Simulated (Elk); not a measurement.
**BaS: convergence and level of theory in optics**

How far do the settings move the optical read-outs of BaS?

Main program and level: Elk 11.2.3 (patched build); DFT, PBE, all-electron APW+lo, Dirac cores, scalar-relativistic bands, independent-particle optical response without local fields.

**1. The structure**

The structure is cubic, space group Fm-3m (No. 225). Conventional cell: a = 6.388 Å, b = 6.388 Å, c = 6.388 Å, α = 90.00°, β = 90.00°, γ = 90.00°. Nearest to Ba lie 6 S at 3.19 Å. Nearest to S lie 6 Ba at 3.19 Å. Farther neighbours and most contacts between anions are not listed.

As a file:

```cif
data_structure
_symmetry_space_group_name_H-M 'Fm-3m'
_symmetry_Int_Tables_number 225
_cell_length_a 6.3875
_cell_length_b 6.3875
_cell_length_c 6.3875
_cell_angle_alpha 90.000
_cell_angle_beta 90.000
_cell_angle_gamma 90.000
_cell_volume 260.61
loop_
_atom_site_label
_atom_site_type_symbol
_atom_site_symmetry_multiplicity
_atom_site_Wyckoff_symbol
_atom_site_fract_x
_atom_site_fract_y
_atom_site_fract_z
_atom_site_occupancy
Ba1 Ba 4 a 0.00000 0.00000 0.00000 1
S1 S 4 b 0.50000 0.00000 0.00000 1
```

**2. Ground state**

The self-consistent density comes first; it also tells whether there is a gap, which decides the occupations and the need for a Drude term.

This step: DFT, PBE, all-electron APW+lo, Dirac cores, scalar-relativistic bands, ground state (Elk 11.2.3 (patched build)).

Contents of elk.in:

```
tasks
  0
  120

xctype
  20

nempty
  14

lorbcnd
  .true.

rgkmax
  7.0

swidth
  0.0018375

maxscl
  100

epsengy
  1e-05

sppath
  './'

avec
  0.000000000000 6.035312810524 6.035312810524
  6.035312810524 0.000000000000 6.035312810524
  6.035312810524 6.035312810524 0.000000000000

atoms
  2
  'Ba.in'
  1
  0.000000000000 0.000000000000 0.000000000000   0.000 0.000 0.000
  'S.in'
  1
  0.500000000000 0.500000000000 0.500000000000   0.000 0.000 0.000

ngridk
  9 9 9
```

Run with:

```sh
$ OMP_NUM_THREADS=4 elk
```

Numbers of over 12 decimals in the logs are rounded to 6 here.

The log of the run:

```text
┌─────────────────────────┐
│ Elk code version 11.2.3 │
└─────────────────────────┘

All units are atomic (Hartree, Bohr, etc.)

┌─────────────────────────────────────────────────┐
│ Ground-state run starting from atomic densities │
└─────────────────────────────────────────────────┘

Lattice vectors :
   0.000000000       6.035312811       6.035312811
   6.035312811       0.000000000       6.035312811
   6.035312811       6.035312811       0.000000000

Reciprocal lattice vectors :
 -0.5205351822      0.5205351822      0.5205351822
[...]
Charges :
 core                        :    46.00000000
 valence                     :    26.00000000
 interstitial                :    3.788231924
 muffin-tins (core leakage)
  species : 1 (Ba)
   atom 1                    :    53.68282429     (  0.5055387668E-05)
  species : 2 (S)
   atom 1                    :    14.52894378     (  0.7010366854E-04)
 total in muffin-tins        :    68.21176808
 total calculated charge     :    71.99998641
 total charge                :    72.00000000
 error                       :   0.1358568204E-04

┌──────────────────────────────┐
│ Self-consistent loop stopped │
└──────────────────────────────┘

Wrote STATE.OUT
[key lines of the parts left out:]
total energy                :     -8538.7213248093
```

It took 9.2 s on 4 threads of Arm Neoverse V2, shared host; peak memory 0.12 GiB; 25 s of CPU time.

Read-outs, printed or worked out from the files:

| Property | Result |
| --- | --- |
| total energy | -8539 Ha |
| Fermi energy | 4.902 eV |
| DOS at the Fermi level | 2.01e-9 states/eV/cell |
| gap on the k-mesh | 2.258 eV |
| direct gap on the mesh | 2.364 eV |

There is a gap, 2.26 eV on this mesh (points off the mesh can give less), so no carriers' term is needed.

**3. Independent particles**

With the density converged, the vertical transitions are summed over the zone.

This step: DFT, PBE, all-electron APW+lo, Dirac cores, scalar-relativistic bands, independent-particle optical response without local fields (Elk 11.2.3 (patched build)).

elk.in, as its differences from that of step 2:

```diff
@@ -1,4 +1,6 @@
 tasks
-  0
-  120
+  121
+
+optcomp
+  1 1
 
@@ -17,9 +19,7 @@
 swidth
-  0.0018375
+  0.0055124
 
-maxscl
-  100
-
-epsengy
-  1e-05
+wplot
+  400 100 0
+  0.0 0.80849
```

Run with:

```sh
$ OMP_NUM_THREADS=4 elk
```

The log of the run:

```text
┌─────────────────────────────────┐
│ Elk code version 11.2.3 started │
└─────────────────────────────────┘

Info(readinput): the functional depends on the density's gradient
 muffin-tin radial points multiplied by    2.00000
 (not where nrmtscf is given)

┌────────────────────┐
│ Current task : 121 │
└────────────────────┘

Info(dielectric):
 dielectric tensor written to EPSILON_ij.OUT
 optical conductivity written to SIGMA_ij.OUT
 for components
  i = 1, j = 1

┌──────────────────┐
│ Elk code stopped │
└──────────────────┘
```

The job ended after 1.3 s (4 threads; peak memory 0.04 GiB).

Numbers from this step:

- electronic dielectric constant ε∞, mean over x, y and z (by symmetry where fewer were run): 5.109
- main peak of Im epsilon, first axis: 6.107 eV

Values under the direct gap are tails of Lorentzian lines. Im ε, E ∥ x against photon energy; read off at these points:

```tsv
photon energy (eV)	Im ε, E ∥ x
0.00	0
0.50	0.0235
1.00	0.0529
1.50	0.101
2.00	0.239
2.50	0.921
3.00	1.76
3.50	2.00
4.00	3.02
4.50	3.52
5.00	4.89
5.50	6.25
6.00	6.95
6.11	7.47
6.50	6.62
6.82	7.22
7.00	5.74
7.50	5.32
8.00	3.38
8.50	2.51
9.00	1.90
9.50	1.90
10.00	1.53
10.50	1.13
11.00	0.907
11.50	0.721
12.00	0.533
12.50	0.594
13.00	1.19
13.50	1.44
14.00	1.43
14.50	1.95
15.00	1.86
15.50	1.92
16.00	1.82
16.50	2.29
17.00	2.05
17.50	2.88
18.00	2.09
18.50	1.65
19.00	1.19
19.50	0.914
20.00	0.894
20.50	0.622
21.00	0.644
21.50	0.554
```

**4. RPA with local fields**

The induced potential is part of this response.

This step: DFT, PBE, all-electron APW+lo, Dirac cores, scalar-relativistic bands, RPA, optical limit (Elk 11.2.3 (patched build)).

elk.in, as its differences from that of step 3:

```diff
@@ -1,3 +1,9 @@
 tasks
-  121
+  320
+
+fxctype
+  1
+
+gmaxrf
+  2.2
```

Run with:

```sh
$ OMP_NUM_THREADS=4 elk
```

The log of the run:

```text
┌─────────────────────────────────┐
│ Elk code version 11.2.3 started │
└─────────────────────────────────┘

Info(readinput): the functional depends on the density's gradient
 muffin-tin radial points multiplied by    2.00000
 (not where nrmtscf is given)

┌────────────────────┐
│ Current task : 320 │
└────────────────────┘

Info(tddftlr):
 Dielectric tensor written to EPSILON_TDDFT_ij.OUT
 Inverse written to EPSINV_TDDFT_ij.OUT
 Macroscopic part written to EPSM_TDDFT_ij.OUT
 for components
  i = 1, j = 1

 Faraday angle parameters Δδ and Δβ written to FARADAY.OUT
 MOKE Kerr angle written to KERR_TDDFT.OUT
 Magnetic linear dichroism (MLD) spectrum written to MLD.OUT

 Note that the q-vector is zero and therefore the head of the
 tensor is a 3 × 3 matrix and the wings are 3 × ngrf matrices

┌──────────────────┐
│ Elk code stopped │
└──────────────────┘
```

Run time: 4.3 min. Hardware: 4 threads; peak memory 0.17 GiB.

Read-outs, printed or worked out from the files:

```
electronic dielectric constant ε∞, mean over x, y and z (by symmetry where fewer were run) : 4.347
main peak of Im epsilon, first axis                                                        : 6.857 eV
```

The runs together. The Im ε by photon energy; read off at these points:

```tsv
photon energy (eV)	base run	RPA with local fields
0.0	0	-
1.0	0.0529	0.0404
2.0	0.239	0.179
3.0	1.76	1.27
4.0	3.02	2.26
5.0	4.89	3.68
6.0	6.95	5.23
6.8	7.16	6.23
6.9	6.76	6.26
7.0	5.74	5.47
8.0	3.38	3.19
9.0	1.90	1.76
10.0	1.53	1.50
11.0	0.907	0.958
12.0	0.533	0.747
13.0	1.19	0.638
14.0	1.43	0.853
15.0	1.86	0.745
16.0	1.82	1.08
17.0	2.05	1.47
17.5	2.88	1.15
18.0	2.09	0.987
19.0	1.19	1.31
20.0	0.894	0.929
21.0	0.644	0.721
```

ε∞ goes from 5.11 to 4.35 and the main peak, at 6.11 eV before, now lies at 6.86 eV (another peak of like height takes the lead), at 26 times the base run's time with the bands' step included (this step alone took 4.3 min, against 1.3 s).

**5. ALDA kernel**

The adiabatic LDA kernel adds short-range exchange and correlation to the response; in crystals it binds no excitons.

This step: DFT, PBE, all-electron APW+lo, Dirac cores, scalar-relativistic bands, linear-response TDDFT with the ALDA kernel, optical limit (Elk 11.2.3 (patched build)).

elk.in, as its differences from that of step 4:

```diff
@@ -4,3 +4,3 @@
 fxctype
-  1
+  3
```

Run with:

```sh
$ OMP_NUM_THREADS=4 elk
```

The log of the run:

```text
┌─────────────────────────────────┐
│ Elk code version 11.2.3 started │
└─────────────────────────────────┘

Info(readinput): the functional depends on the density's gradient
 muffin-tin radial points multiplied by    2.00000
 (not where nrmtscf is given)

┌────────────────────┐
│ Current task : 320 │
└────────────────────┘

Info(tddftlr):
 Dielectric tensor written to EPSILON_TDDFT_ij.OUT
 Inverse written to EPSINV_TDDFT_ij.OUT
 Macroscopic part written to EPSM_TDDFT_ij.OUT
 for components
  i = 1, j = 1

 Faraday angle parameters Δδ and Δβ written to FARADAY.OUT
 MOKE Kerr angle written to KERR_TDDFT.OUT
 Magnetic linear dichroism (MLD) spectrum written to MLD.OUT

 Note that the q-vector is zero and therefore the head of the
 tensor is a 3 × 3 matrix and the wings are 3 × ngrf matrices

┌──────────────────┐
│ Elk code stopped │
└──────────────────┘
```

Run time: 4.4 min. Hardware: 4 threads; peak memory 0.16 GiB.

Read-outs, printed or worked out from the files:

- electronic dielectric constant ε∞, mean over x, y and z (by symmetry where fewer were run): 4.627
- main peak of Im epsilon, first axis: 6.110 eV

The runs together. The Im ε by photon energy; read off at these points:

```tsv
photon energy (eV)	RPA with local fields	ALDA kernel
0.50	0.0180	0.0205
1.00	0.0404	0.0459
1.50	0.0767	0.0872
2.00	0.179	0.203
2.50	0.677	0.770
3.00	1.27	1.46
3.50	1.45	1.68
4.00	2.26	2.67
4.50	2.73	3.25
5.00	3.68	4.37
5.50	4.79	5.80
6.00	5.23	6.31
6.11	5.85	6.82
6.50	5.48	5.94
6.88	6.37	6.30
7.00	5.47	5.19
7.50	4.98	4.73
8.00	3.19	3.03
8.50	2.63	2.44
9.00	1.76	1.68
9.50	1.78	1.68
10.00	1.50	1.46
10.50	1.20	1.15
11.00	0.958	0.923
11.50	0.870	0.828
12.00	0.747	0.632
12.50	0.543	0.482
13.00	0.638	0.654
13.50	0.801	0.837
14.00	0.853	0.882
14.50	0.686	0.843
15.00	0.745	0.936
15.50	0.857	1.13
16.00	1.08	1.40
16.50	1.29	1.59
17.00	1.47	1.46
17.50	1.15	1.16
18.00	0.987	1.06
18.50	1.05	1.23
19.00	1.31	1.54
19.50	1.47	1.40
20.00	0.929	0.962
20.50	0.907	0.890
21.00	0.721	0.814
21.50	0.760	0.783
```

Against “RPA with local fields”: ε∞ goes from 4.35 to 4.63 and the main peak, at 6.86 eV before, now lies at 6.11 eV (another peak of like height takes the lead), at about the same cost with the bands' step included (this step alone took 4.4 min, against 4.3 min).

**6. Runs side by side**

Times include the step that made the bands; memory is that of the last step alone.

Times are for 4 threads of Arm Neoverse V2, shared host. The series side by side:

```tsv
no.	run	electronic dielectric constant ε∞, mean over x, y and z (by symmetry where fewer were run)	main peak of Im epsilon, first axis (eV)	time	memory (GiB)
1	independent particles	5.109	6.107	10 s	0.04
2	RPA with local fields	4.347	6.857	4.5 min	0.17
3	ALDA kernel	4.627	6.110	4.5 min	0.16
```

**7. Results**

```json
{
 "electronic dielectric constant ε∞, mean over x, y and z (by symmetry where fewer were run) (independent particles)": "5.11",
 "main peak of Im epsilon, first axis": "6.11 eV"
}
```

ε∞ moves most in “RPA with local fields” (-15 %) and “ALDA kernel, local fields included” (-9 %). On the mesh the gap is 2.26 eV and the least direct gap 2.36 eV, so on this mesh the band edges lie at different points. Across the runs of step 6 the electronic dielectric constant ε∞, mean over x, y and z (by symmetry where fewer were run) runs from 4.35 (RPA with local fields) to 5.11 (independent particles), while the wall time spans a factor of 26. In the base spectrum excitons and phonon-assisted transitions are missing, and so are local fields; PBE gaps are as a rule too small, which pulls the onset down and ε∞ up. Spin-orbit coupling is left out although heavy atoms are present. The sum runs over mesh points, so small or evenly spaced maxima can still be ripples of the mesh. The curves end at 22 eV, about where the summed bands run out.

[Machine, clock and banner lines and Python warnings are left out of the logs.]

[Logs are printed without paths, hosts, clocks, repeated set-up lines and the standing remarks that a program may print on its own settings, such as how far it seeks lower states.]

[Hosts, paths, dates, database ids (printed as entryN), source tags and the programs' standing remarks are cut or masked in the printed files.]
